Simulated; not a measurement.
**GaN (P6_3mc): P_N, q = +1**

Aim: the structure, spin and electronic states of P_N in GaN (P6_3mc) with charge +1. The model is a cell of 72 host atoms with 1 N taken out and 1 P put in.

Program: an electronic-structure code. Level of theory: plane-wave PAW DFT, r2SCAN; relaxation and single points of a defect supercell at fixed charge in a uniform background. Results are calculated unless marked as measured.

### 1. Starting point

The cell holds 72 atoms: 36 Ga, 35 N and 1 P. Cell: a = 9.550 Å, b = 9.550 Å, c = 10.368 Å, α = 90.0°, β = 90.0°, γ = 120.0°. It derives from GaN (space group P6_3mc). Nearest the centre at fractional (0.556, 0.444, 0.438): P35 at 0.00 Å, Ga26 at 1.95 Å, Ga58 at 1.95 Å, Ga34 at 1.95 Å, Ga33 at 1.95 Å, N28 at 3.18 Å, N32 at 3.18 Å, N60 at 3.18 Å. The cell carries charge +1.

Coordinates:

```xyz
72
Lattice="9.5498 0.0000 0.0000 -4.7749 8.2704 0.0000 0.0000 0.0000 10.3677" Properties=species:S:1:pos:R:3 pbc="T T T"
Ga    1.5916    0.9189    2.5873
Ga    0.0000    1.8379    5.1792
N     1.5916    0.9189    4.5405
N     0.0000    1.8379    1.9486
Ga    1.5916    0.9189    7.7711
Ga    0.0000    1.8379   10.3630
N     1.5916    0.9189    9.7243
N     0.0000    1.8379    7.1324
Ga    0.0000    3.6757    2.5873
Ga   -1.5916    4.5947    5.1792
N     0.0000    3.6757    4.5405
N    -1.5916    4.5947    1.9486
Ga    0.0000    3.6757    7.7711
Ga   -1.5916    4.5947   10.3630
N     0.0000    3.6757    9.7243
N    -1.5916    4.5947    7.1324
Ga   -1.5916    6.4325    2.5873
Ga   -3.1833    7.3515    5.1792
N    -1.5916    6.4325    4.5405
N    -3.1833    7.3515    1.9486
Ga   -1.5916    6.4325    7.7711
Ga   -3.1833    7.3515   10.3630
N    -1.5916    6.4325    9.7243
N    -3.1833    7.3515    7.1324
Ga    4.7749    0.9189    2.5873
Ga    3.1833    1.8379    5.1792
N     4.7749    0.9189    4.5405
N     3.1833    1.8379    1.9486
Ga    4.7749    0.9189    7.7711
Ga    3.1833    1.8379   10.3630
N     4.7749    0.9189    9.7243
N     3.1833    1.8379    7.1324
Ga    3.1833    3.6757    2.5873
Ga    1.5916    4.5947    5.1792
P     3.1833    3.6757    4.5405
N     1.5916    4.5947    1.9486
Ga    3.1833    3.6757    7.7711
Ga    1.5916    4.5947   10.3630
N     3.1833    3.6757    9.7243
N     1.5916    4.5947    7.1324
Ga    1.5916    6.4325    2.5873
Ga    0.0000    7.3515    5.1792
N     1.5916    6.4325    4.5405
N     0.0000    7.3515    1.9486
Ga    1.5916    6.4325    7.7711
Ga    0.0000    7.3515   10.3630
N     1.5916    6.4325    9.7243
N     0.0000    7.3515    7.1324
Ga    7.9582    0.9189    2.5873
Ga    6.3665    1.8379    5.1792
N     7.9582    0.9189    4.5405
N     6.3665    1.8379    1.9486
Ga    7.9582    0.9189    7.7711
Ga    6.3665    1.8379   10.3630
N     7.9582    0.9189    9.7243
N     6.3665    1.8379    7.1324
Ga    6.3665    3.6757    2.5873
Ga    4.7749    4.5947    5.1792
N     6.3665    3.6757    4.5405
N     4.7749    4.5947    1.9486
Ga    6.3665    3.6757    7.7711
Ga    4.7749    4.5947   10.3630
N     6.3665    3.6757    9.7243
N     4.7749    4.5947    7.1324
Ga    4.7749    6.4325    2.5873
Ga    3.1833    7.3515    5.1792
N     4.7749    6.4325    4.5405
N     3.1833    7.3515    1.9486
Ga    4.7749    6.4325    7.7711
Ga    3.1833    7.3515   10.3630
N     4.7749    6.4325    9.7243
N     3.1833    7.3515    7.1324
```

Screening for the image-charge correction: ε∞ = (5.83, 5.83, 6.02), ε0 = (10.10, 10.10, 11.19), computed on the host (DFPT, PBEsol, on the r2SCAN cell), and a cell off the functional's own equilibrium shifts the ionic part.

The cell's shortest repeat is 9.5 Å.

The total moment is held at 1 μB.

### 2. Relaxation, r2SCAN

Each atom starts 0.05 Å or so off its site in a random direction: a symmetric start keeps its symmetry, and would miss off-centre moves and Jahn–Teller distortions. Forces are taken at one point at (¼, ¼, ¼). The cell holds 1 electron fewer than the neutral one, with a uniform background that keeps it neutral on the whole. The electron count is odd, so at least one spin is unpaired; this run locks the moment at 1 μB.

Input file qp1_M1.relax/input.yaml:

```yaml
crystal:
  lattice:
    - [3.18327254, 0.0, 0.0]
    - [-1.59163627, 2.75679489, 0.0]
    - [0.0, 0.0, 5.18383161]
  atoms:
    - { symbol: Ga, position: [0.66666667, 0.33333333, 0.49910624] }
    - { symbol: Ga, position: [0.33333333, 0.66666667, 0.99910624] }
    - { symbol: "N", position: [0.66666667, 0.33333333, 0.87589376] }
    - { symbol: "N", position: [0.33333333, 0.66666667, 0.37589376] }
  supercell: [3, 3, 2]
  defects: [{ substitution: { at: 34, symbol: P } }]
total_charge: 1
basis:
  ecutwfc: 500
  xc_grid: 2
hamiltonian:
  xc: r2scan
  pseudopotentials: { kind: paw, paw: { folder: soft_1 } }
kpoints:
  mp_grid: { grid: [1, 1, 1], shift: [0.25, 0.25, 0.25] }
magnetization:
  spin_polarized: true
  initial_magnetization: 1
  spin_locking: { lock_magnetization: hard }
scf:
  occupations: { method: fixed }
  max_iter: 60
output:
  forces: true
  charged_corrections: { epsilon: [5.83, 5.83, 6.02], static_epsilon: [10.1, 10.1, 11.19] }
relax:
  f_tol: 0.02
  max_steps: 80
  random_displacement: { amplitude: 0.05, seed: 5605 }
checkpoint:
  write: "../qp1_M1.relax.run"
  compress: false
  write_wavefunctions: true
  write_every: 100000
```

Command:

```bash
dft run input.yaml --threads 8 --pin off --max-ram 15073MiB --backend cpu --events-out ev --progress --plain --runs-dir out
```

Numbers of over 12 decimals in the logs are rounded to 6 here.

The log of the run:

```text
[... repeated set-up lines and file paths are left out, and long positions are rounded to six places ...]
Warning: This run holds its total moment fixed (magnetization.spin_locking.lock_magnetization: hard) and mixes its density by anderson or broyden (scf.mixing.algorithm, typed or taken by auto). [...]
Engine: dft, aarch64-unknown-linux-gnu
Pseudopotentials: kind: paw
Pseudopotential: Ga, paw, valence charge 13, recommended cutoff 500 eV (meta_gga), soft_1/Ga.paw
Pseudopotential: N, paw, valence charge 5, recommended cutoff 500 eV (meta_gga), soft_1/N.paw
Pseudopotential: P, paw, valence charge 5, recommended cutoff 500 eV (meta_gga), soft_1/P.paw
Functional definition: r2SCAN
  parameter k0 = 0.174
  parameter k1 = 0.065
  parameter a1 = 4.9479
  exchange = r2scan_x(k0 = k0, k1 = k1, a1 = a1)
  correlation = r2scan_c
Crystal: 72 atoms, lattice volume = 818.845 Å³
Basis set: ecut = 500 eV, 20899 PW (Γ), exchange–correlation on 144×144×160 points (8 copies of the dense FFT grid, shifted against one another)
Bands: 396, of which v1, the nominal top of the filled ones, is band 324 counted from 1 (323 counted from 0)
Symmetry: 1 space group operations
k-points: 1
Non-local potential: Ga, projectors of the file, l = 0: 2, l = 1: 2, l = 2: 3, l = 3: 1
Non-local potential: N, projectors of the file, l = 0: 2, l = 1: 2, l = 2: 1
Non-local potential: P, projectors of the file, l = 0: 2, l = 1: 2, l = 2: 1
PAW form: soft (Blöchl's): semilocal exchange-correlation on the pseudo side does not see the compensation charge
PAW frozen core: Ga, regenerated for the run's functional (the file was generated under x = pbe(κ = 0.804, μ = 0.219515), c = pbe(β = 0.066725))
PAW frozen core: N, regenerated for the run's functional (the file was generated under x = pbe(κ = 0.804, μ = 0.219515), c = pbe(β = 0.066725))
PAW frozen core: P, regenerated for the run's functional (the file was generated under x = pbe(κ = 0.804, μ = 0.219515), c = pbe(β = 0.066725))
PAW one-centre angular grid: Ga, 590 points (default); XC on 160 Gauss nodes
PAW one-centre angular grid: N, 302 points (default); XC on 160 Gauss nodes
PAW one-centre angular grid: P, 302 points (default); XC on 160 Gauss nodes
Initial density: superposition of atomic densities (chi_scale 0.1, normalization cell, long waves kept (reshape's long-wave potential 0.23 eV rms))
Starting moments: Σ|m| = 1 μB on 72 of 72 sites
Initial wavefunctions: pseudopotential atomic-orbital guess
Functional: x = r2scan, c = r2scan; τ floored in thin density (d = 2e-4 eV/Å³)
SCF iter   1: F=—  HF=-150746.209598 eV  |F-HF|=—  |Δ(HF+E_count)|=         —  Δρ=5.91e-2 (↑5.86e-2 ↓5.91e-2)  dr2=8.83e1  dr2_τ=2.40e0  dr2_m=3.47e-2  M=1.000 μB ∫|m|=1.036 μB  β_m=1.20  ethr=3.10e-3  ⟨swp⟩=5.0  Hψ=2324  notcnv=0  defer=126
preconditioner: auto → Resta (q_TF=auto, 2.623 Å⁻¹)  ε∞=4.4  [insulator: Δε(μ)=0.081 eV  Ē_g=17.907 eV  n_scr=236 (ndim 8)  ℏωp=33.0 eV  f_vac=0.000  ε∞_Penn≈4.4]
spin=Collinear: Resta preconditioning applied to the charge; magnetization (m = ρ↑ − ρ↓) channel mixes plain (no charge-response kernel on spin).
SCF iter   2: F=—  HF=-150731.292127 eV  |F-HF|=—  |Δ(HF+E_count)|=    1.49e1  Δρ=3.78e-2 (↑3.78e-2 ↓3.74e-2)  dr2=3.28e1  dr2_τ=1.23e-1  dr2_m=1.25e-3  M=1.000 μB ∫|m|=1.218 μB  β_m=1.20  ethr=3.10e-3  ⟨swp⟩=2.0  Hψ=1502  notcnv=0  defer=132  κ⁻¹=1.0e0(r=1)
SCF iter   3: F=—  HF=-150728.242484 eV  |F-HF|=—  |Δ(HF+E_count)|=    3.05e0  Δρ=1.69e-2 (↑1.65e-2 ↓1.69e-2)  dr2=5.41e0  dr2_τ=2.93e-2  dr2_m=2.25e-3  M=1.000 μB ∫|m|=1.336 μB  β_m=1.20  ethr=3.10e-3  ⟨swp⟩=2.5  Hψ=1317  notcnv=0  defer=139  κ⁻¹=7.9e-2(r=2)
SCF iter   4: F=—  HF=-150727.975300 eV  |F-HF|=—  |Δ(HF+E_count)|=   2.67e-1  Δρ=8.85e-3 (↑8.85e-3 ↓8.66e-3)  dr2=1.52e0  dr2_τ=1.40e-2  dr2_m=5.93e-4  M=1.000 μB ∫|m|=1.281 μB  β_m=1.20  ethr=8.36e-4  ⟨swp⟩=2.0  Hψ=869  notcnv=0  defer=140  κ⁻¹=1.2e-2(r=3)
SCF iter   5: F=—  HF=-150727.884799 eV  |F-HF|=—  |Δ(HF+E_count)|=   9.05e-2  Δρ=2.38e-3 (↑2.38e-3 ↓2.27e-3)  dr2=1.32e-1  dr2_τ=7.09e-4  dr2_m=4.98e-4  M=1.000 μB ∫|m|=1.217 μB  β_m=1.20  ethr=2.34e-4  ⟨swp⟩=2.0  Hψ=1250  notcnv=0  defer=141  κ⁻¹=3.1e-4(r=4)
SCF iter   6: F=—  HF=-150727.932415 eV  |F-HF|=—  |Δ(HF+E_count)|=   4.76e-2  Δρ=1.66e-3 (↑1.37e-3 ↓1.66e-3)  dr2=3.52e-2  dr2_τ=2.32e-4  dr2_m=4.94e-4  M=1.000 μB ∫|m|=1.262 μB  β_m=1.20  ethr=2.04e-5  ⟨swp⟩=2.0  Hψ=1253  notcnv=0  defer=141  κ⁻¹=1.8e-4(r=5)
SCF iter   7: F=—  HF=-150727.950261 eV  |F-HF|=—  |Δ(HF+E_count)|=   1.78e-2  Δρ=7.54e-4 (↑7.54e-4 ↓7.00e-4)  dr2=9.35e-3  dr2_τ=4.76e-5  dr2_m=9.27e-5  M=1.000 μB ∫|m|=1.257 μB  β_m=1.20  ethr=5.44e-6  ⟨swp⟩=2.0  Hψ=1253  notcnv=0  defer=141  κ⁻¹=8.4e-5(r=6)
SCF iter   8: F=—  HF=-150727.952313 eV  |F-HF|=—  |Δ(HF+E_count)|=   2.05e-3  Δρ=2.87e-4 (↑2.62e-4 ↓2.87e-4)  dr2=1.47e-3  dr2_τ=1.43e-5  dr2_m=4.30e-5  M=1.000 μB ∫|m|=1.238 μB  β_m=1.20  ethr=1.45e-6  ⟨swp⟩=2.0  Hψ=1396  notcnv=0  defer=141  κ⁻¹=2.3e-5(r=7)
SCF iter   9: F=—  HF=-150727.952422 eV  |F-HF|=—  |Δ(HF+E_count)|=   1.09e-4  Δρ=1.30e-4 (↑1.30e-4 ↓1.14e-4)  dr2=2.90e-4  dr2_τ=3.38e-6  dr2_m=9.85e-6  M=1.000 μB ∫|m|=1.244 μB  β_m=1.20  ethr=2.27e-7  ⟨swp⟩=2.0  Hψ=1259  notcnv=0  defer=141  κ⁻¹=7.5e-6(r=8)
SCF iter  10: F=—  HF=-150727.952587 eV  |F-HF|=—  |Δ(HF+E_count)|=   1.65e-4  Δρ=5.88e-5 (↑5.88e-5 ↓5.16e-5)  dr2=4.12e-5  dr2_τ=5.45e-7  dr2_m=1.63e-6  M=1.000 μB ∫|m|=1.246 μB  β_m=1.20  ethr=4.49e-8  ⟨swp⟩=2.0  Hψ=1307  notcnv=0  defer=141  κ⁻¹=1.9e-6(r=8)
SCF iter  11: F=—  HF=-150727.952664 eV  |F-HF|=—  |Δ(HF+E_count)|=   7.76e-5  Δρ=3.74e-5 (↑3.54e-5 ↓3.74e-5)  dr2=1.77e-5  dr2_τ=1.61e-7  dr2_m=9.87e-8  M=1.000 μB ∫|m|=1.246 μB  β_m=1.20  ethr=1.55e-9  ⟨swp⟩=4.0  Hψ=2470  notcnv=0  κ⁻¹=2.0e-6(r=8)
SCF iter  12: F=—  HF=-150727.952705 eV  |F-HF|=—  |Δ(HF+E_count)|=   4.09e-5  Δρ=1.97e-5 (↑1.97e-5 ↓1.87e-5)  dr2=5.68e-6  dr2_τ=4.92e-8  dr2_m=8.50e-8  M=1.000 μB ∫|m|=1.246 μB  β_m=1.20  ethr=1.55e-9  ⟨swp⟩=3.0  Hψ=2094  notcnv=0  κ⁻¹=1.5e-6(r=8)
SCF iter  13: F=-150727.952712 eV  HF=-150727.952712 eV  |F-HF|=7.18e-8  |Δ(HF+E_count)|=   6.89e-6  Δρ=8.68e-6 (↑8.68e-6 ↓8.67e-6)  dr2=1.50e-6  dr2_τ=1.15e-8  dr2_m=2.19e-8  M=1.000 μB ∫|m|=1.246 μB  ethr=8.78e-10  ⟨swp⟩=3.0  Hψ=1981  notcnv=0
SCF 1 converged in 13 iterations: F = -150727.952712 eV  dr2 = 1.50e-6
  greatest PAW one-centre occupation: 0.994 electrons in one spin orbital (limit 2), on the Ga atom at site 33 (counted from 0), in its partial waves of l = 2
[...]
SCF iter   4: F=—  HF=-150733.188356 eV  |F-HF|=—  |Δ(HF+E_count)|=   5.06e-4  Δρ=1.79e-5 (↑1.79e-5 ↓1.47e-5)  dr2=7.09e-6  dr2_τ=3.90e-8  dr2_m=1.44e-7  M=1.000 μB ∫|m|=1.183 μB  β_m=1.20  ethr=6.86e-9  ⟨swp⟩=2.0  Hψ=1237  notcnv=0  defer=132  κ⁻¹=1.4e-2(r=3)
SCF iter   5: F=—  HF=-150733.188358 eV  |F-HF|=—  |Δ(HF+E_count)|=   2.30e-6  Δρ=6.87e-6 (↑6.59e-6 ↓6.87e-6)  dr2=1.50e-6  dr2_τ=7.16e-9  dr2_m=2.18e-8  M=1.000 μB ∫|m|=1.183 μB  β_m=1.20  ethr=1.10e-9  ⟨swp⟩=2.5  Hψ=1273  notcnv=0  defer=132  κ⁻¹=2.0e-3(r=4)
SCF iter   6: F=—  HF=-150733.188359 eV  |F-HF|=—  |Δ(HF+E_count)|=   3.96e-7  Δρ=4.32e-6 (↑4.17e-6 ↓4.32e-6)  dr2=6.21e-7  dr2_τ=2.29e-9  dr2_m=2.27e-9  M=1.000 μB ∫|m|=1.183 μB  β_m=1.20  ethr=2.32e-10  ⟨swp⟩=2.5  Hψ=1266  notcnv=0  defer=132  κ⁻¹=7.5e-4(r=5)
SCF iter   7: F=—  HF=-150733.188359 eV  |F-HF|=—  |Δ(HF+E_count)|=   1.14e-7  Δρ=2.15e-6 (↑2.15e-6 ↓1.98e-6)  dr2=1.40e-7  dr2_τ=8.02e-10  dr2_m=2.94e-9  M=1.000 μB ∫|m|=1.183 μB  β_m=1.20  ethr=9.60e-11  ⟨swp⟩=2.0  Hψ=1271  notcnv=0  defer=132  κ⁻¹=2.1e-4(r=6)
SCF iter   8: F=—  HF=-150733.188359 eV  |F-HF|=—  |Δ(HF+E_count)|=   1.71e-8  Δρ=9.25e-7 (↑6.87e-7 ↓9.25e-7)  dr2=1.65e-8  dr2_τ=1.18e-10  dr2_m=1.22e-9  M=1.000 μB ∫|m|=1.183 μB  β_m=1.20  ethr=1.55e-11  ⟨swp⟩=4.0  Hψ=2203  notcnv=0  κ⁻¹=7.4e-5(r=7)
SCF iter   9: F=-150733.188359 eV  HF=-150733.188359 eV  |F-HF|=5.21e-9  |Δ(HF+E_count)|=   6.20e-9  Δρ=5.47e-7 (↑4.65e-7 ↓5.47e-7)  dr2=6.40e-9  dr2_τ=3.32e-11  dr2_m=1.39e-10  M=1.000 μB ∫|m|=1.183 μB  ethr=2.55e-12  ⟨swp⟩=3.0  Hψ=2024  notcnv=0
SCF 7 converged in 9 iterations: F = -150733.188359 eV  dr2 = 6.40e-9
relax step   7: F+E_penalty+E_count = -150733.18835900 eV  Δ(F+E_penalty+E_count) = -2.923e-4 eV  max|allowed force component| = 1.479e-2 eV/Å  Δτ_max = 0.0022 Å  (9 SCF iters, accepted)
NSCF: frozen V_eff on 1 k-points
the band table was solved once a step of the walk had ended and its energy, with any forces and stress, was formed, with the checks that follow a solve (3019 applications of the Hamiltonian). They found nothing against the state; [...]
iter 1 solved again at ethr=1.00e-12 eV; its pass at ethr=3.10e-3 eV (dr2=6.40e-9 eV) is discarded
SCF iter   1: F=—  HF=-150733.188359 eV  |F-HF|=—  |Δ(HF+E_count)|=         —  Δρ=5.48e-7 (↑4.66e-7 ↓5.48e-7)  dr2=6.41e-9  dr2_τ=3.31e-11  dr2_m=1.40e-10  M=1.000 μB ∫|m|=1.183 μB  β_m=1.20  ethr=1.00e-12  ⟨swp⟩=2.0  Hψ=2849  notcnv=0
SCF iter   2: F=-150733.188359 eV  HF=-150733.188359 eV  |F-HF|=3.06e-9  |Δ(HF+E_count)|=   3.58e-9  Δρ=4.00e-7 (↑3.36e-7 ↓4.00e-7)  dr2=3.83e-9  dr2_τ=1.59e-11  dr2_m=3.00e-11  M=1.000 μB ∫|m|=1.183 μB  ethr=1.00e-12  ⟨swp⟩=3.0  Hψ=1449  notcnv=0
SCF 8 converged in 2 iterations: F = -150733.188359 eV  dr2 = 3.83e-9
NSCF: frozen V_eff on 1 k-points
the band table was solved once a step of the walk had ended and its energy, with any forces and stress, was formed, with the checks that follow a solve (2225 applications of the Hamiltonian). They found nothing against the state; [...]
SCF converged after 2 iterations
Stability not checked: this state was not tested for a lower state beside it, because the mixer in use, unlike msr1, does not test its closes by its own steps (another_mixer; see scf.mixing.algorithm and scf.lower_state_search)
Magnetization: 1.0000 μB (324.0000 up, 323.0000 down)
Absolute magnetization: 1.1856 μB (∫|ρ↑−ρ↓|, with the PAW one-centre terms)
Spin contamination: 0.0035 ħ² per cell (⟨S²⟩ above its minimum at these occupations)
Per-site moments (μB) at R_I (Å): [(5.271004794650356e-5, 0.800649), (3.0461752259819295e-5, 0.800305), (0.0099202, 0.787561), [... 69 left out ...]
Free energy (F): -150733.188359 eV
Harris-Foulkes:  -150733.188359 eV  (|F-HF|=3.06e-9)
Internal energy: -150733.188359 eV  (E = F + TS)
E sigma→0 (E₀):  -150733.188359 eV
Fermi energy:    9.434238 (↑ 9.381698, ↓ 9.434238) eV
--- Per-component energies (eV) ---
  E_band       = -466.695976
  E_kinetic    = 8601.013200
  E_local      = -51141.675840  (includes V_loc(G=0)·N_el)
  E_nonlocal   = -1913.643243
  E_hartree    = 32494.504041
  E_xc         = -4179.265759
  E_vxc        = -5021.420148  (∫ρ·V_xc dr)
  E_paw        = -77521.565137  (= ΣΔE_a)
  E_vpaw       = -16252.535524  (= ΣTr[D̂ρ^β])
  E_aug_tail   = 0.000930  (compensation charges beyond the density's cutoff)
  E_vtau       = 272.556485  (kinetic-family band-sum trace: ∫τ·v_τ [+ j·A + Jᵃ·Aᵃ] dr)
  E_ewald      = -57047.920589
  E_core_change = -24.635962  (= ΣΔE_core)
  E_smearing   = -0.000000  (= −TS)
  E_closure    = 0.000000  (closes the sum)
  E_deformation_potential = 18.256668  (in the stress; not in F)
  Σ components = -150733.188359   (vs F -150733.188359, Δ=0.00e0)
--- Forces (eV/Å), atoms counted from 1 ---
  atom   1  Ga    -0.00193832     0.00055605    -0.00050354
  atom   2  Ga    -0.00056989     0.00170364     0.00255957
  [... 23 atoms left out ...]
  atom  26  Ga    -0.00174233    -0.01454619     0.00166786
  [... 1 atom left out ...]
  atom  28  N     -0.00273465     0.00297619    -0.00063029
  [... 3 atoms left out ...]
  atom  32  N      0.00194734     0.00229950    -0.00067786
  atom  33  Ga     0.01259622    -0.00572976    -0.00464250
  atom  34  Ga     0.01389021    -0.01188305     0.00130050
  atom  35  P     -0.01482448     0.01341738     0.01122889
  atom  36  N     -0.00356835     0.00222141     0.00359339
  [... 21 atoms left out ...]
  atom  58  Ga     0.00789933     0.00054791    -0.00272912
  [... 1 atom left out ...]
  atom  60  N     -0.00483041    -0.00014778    -0.00297835
  [... 3 atoms left out ...]
  atom  64  N     -0.00084427    -0.00068410     0.00069492
  [... 8 atoms left out ...]
  max |Σ_I F_I| component: 7.17e-3 eV/Å
--- Charged-cell corrections in eV (Makov–Payne, q = +1.000 e, ε = [10.100, 10.100, 11.190]) ---
  F (periodic)     = -150733.188359  (uncorrected; the corrections below are reported, never added to it)
  E_corr1          = +0.209877  (monopole, q²α_M/2ε̄L, of the cell on which ε is isotropic)
  F Makov-Payne    = -150732.978482  (F + E_corr1; no measured alignment; for a localised charge, not one spread in a band: unchecked)
  no potential alignment in this run, which stands beside a crystal: run the host's input off dft write-host-input, and read the two finished runs by dft place-levels (neither reads a slab, a wire or a sheet, whose cell leaves a vacuum)
--- Band table (eV) ---
  k-point 0 ↑: bands = ["-7.0843", "-6.8990", "-6.8547", "-6.7818", [... 388 left out ...] "18.7590", "18.8025", "18.9478", "18.9592"]
  k-point 0 ↓: bands = ["-7.0508", "-6.8499", "-6.8327", "-6.7488", [... 388 left out ...] "18.7836", "18.8420", "18.9678", "18.9737"]
--- Relaxed structure (7 steps of the walk, 6 accepted, 0 SCFs on fresh bases) ---
  F+E_penalty+E_count = -150733.18835900 eV   max|allowed force component| = 1.479e-2 eV/Å
  atoms:
    - { symbol: Ga, position: [0.222239, 0.110272, 0.248391] }
    - { symbol: Ga, position: [0.108927, 0.220731, 0.500082] }
    [... 23 atoms left out ...]
    - { symbol: Ga, position: [0.426629, 0.194696, 0.510093] }
    [... 1 atom left out ...]
    - { symbol: N, position: [0.440946, 0.215821, 0.179806] }
    [... 3 atoms left out ...]
    - { symbol: N, position: [0.440905, 0.216286, 0.694470] }
    - { symbol: Ga, position: [0.555661, 0.443208, 0.219521] }
    - { symbol: Ga, position: [0.428167, 0.570995, 0.511751] }
    - { symbol: P, position: [0.554964, 0.443912, 0.433416] }
    - { symbol: N, position: [0.441674, 0.557389, 0.180460] }
    [... 21 atoms left out ...]
    - { symbol: Ga, position: [0.804353, 0.572593, 0.510049] }
    [... 1 atom left out ...]
    - { symbol: N, position: [0.783087, 0.557978, 0.179761] }
    [... 3 atoms left out ...]
    - { symbol: N, position: [0.782690, 0.558142, 0.694383] }
    [... 8 atoms left out ...]
```

Run time: 5.6 min. Hardware: 8 threads of Arm Neoverse V1, shared host; peak memory 5 GiB.

Step by step:

```tsv
step	energy less that of the first step (eV)	largest force component (eV/Å)
1	0.0000	8.5037
2	-4.3062	2.0847
3	-5.1981	0.5729
4	-5.1970	0.3582
5	-5.2329	0.1041
6	-5.2354	0.0346
7	-5.2356	0.0148
```

Relaxation step 4 was tried and not accepted.

The atoms that moved most (Å, from the sites as typed, ahead of the random displacement, the mean shift of all atoms taken out):

```tsv
atom	dx	dy	dz	length
Ga33	0.012	-0.008	-0.311	0.312
Ga34	-0.224	0.130	0.127	0.288
Ga58	0.178	0.144	0.109	0.253
Ga26	-0.034	-0.225	0.109	0.252
N60	0.044	0.023	-0.085	0.098
N28	0.002	-0.050	-0.084	0.098
N36	-0.030	0.018	-0.078	0.085
N32	0.000	-0.046	0.068	0.082
```

The largest force component ends at 0.0148 eV/Å, within the tolerance of 0.02 eV/Å. The energy fell by 5.24 eV, counted from the randomly displaced start.

Neighbours of P35 at the end:

```tsv
atom	distance (Å)
Ga26	2.209
Ga58	2.211
Ga33	2.218
Ga34	2.251
N59	3.202
N27	3.203
N11	3.219
N43	3.220
N36	3.224
N28	3.236
N3	3.236
N60	3.237
N67	3.238
Ga37	3.259
```

(Continued in part 2 of 2.)

[Logs are printed without paths, hosts, clocks, repeated set-up lines and the standing remarks that a program may print on its own settings, such as how far it seeks lower states.]

[Hosts, paths, dates, database ids (printed as entryN), source tags and the programs' standing remarks are cut or masked in the printed files.]

[A defect's name tells the site on which it was built; relaxed atoms can leave that site.]

[For some hosts the program warned that the k-mesh of the response run may be too coarse for force constants and the static dielectric constant; such warnings are not shown here.]
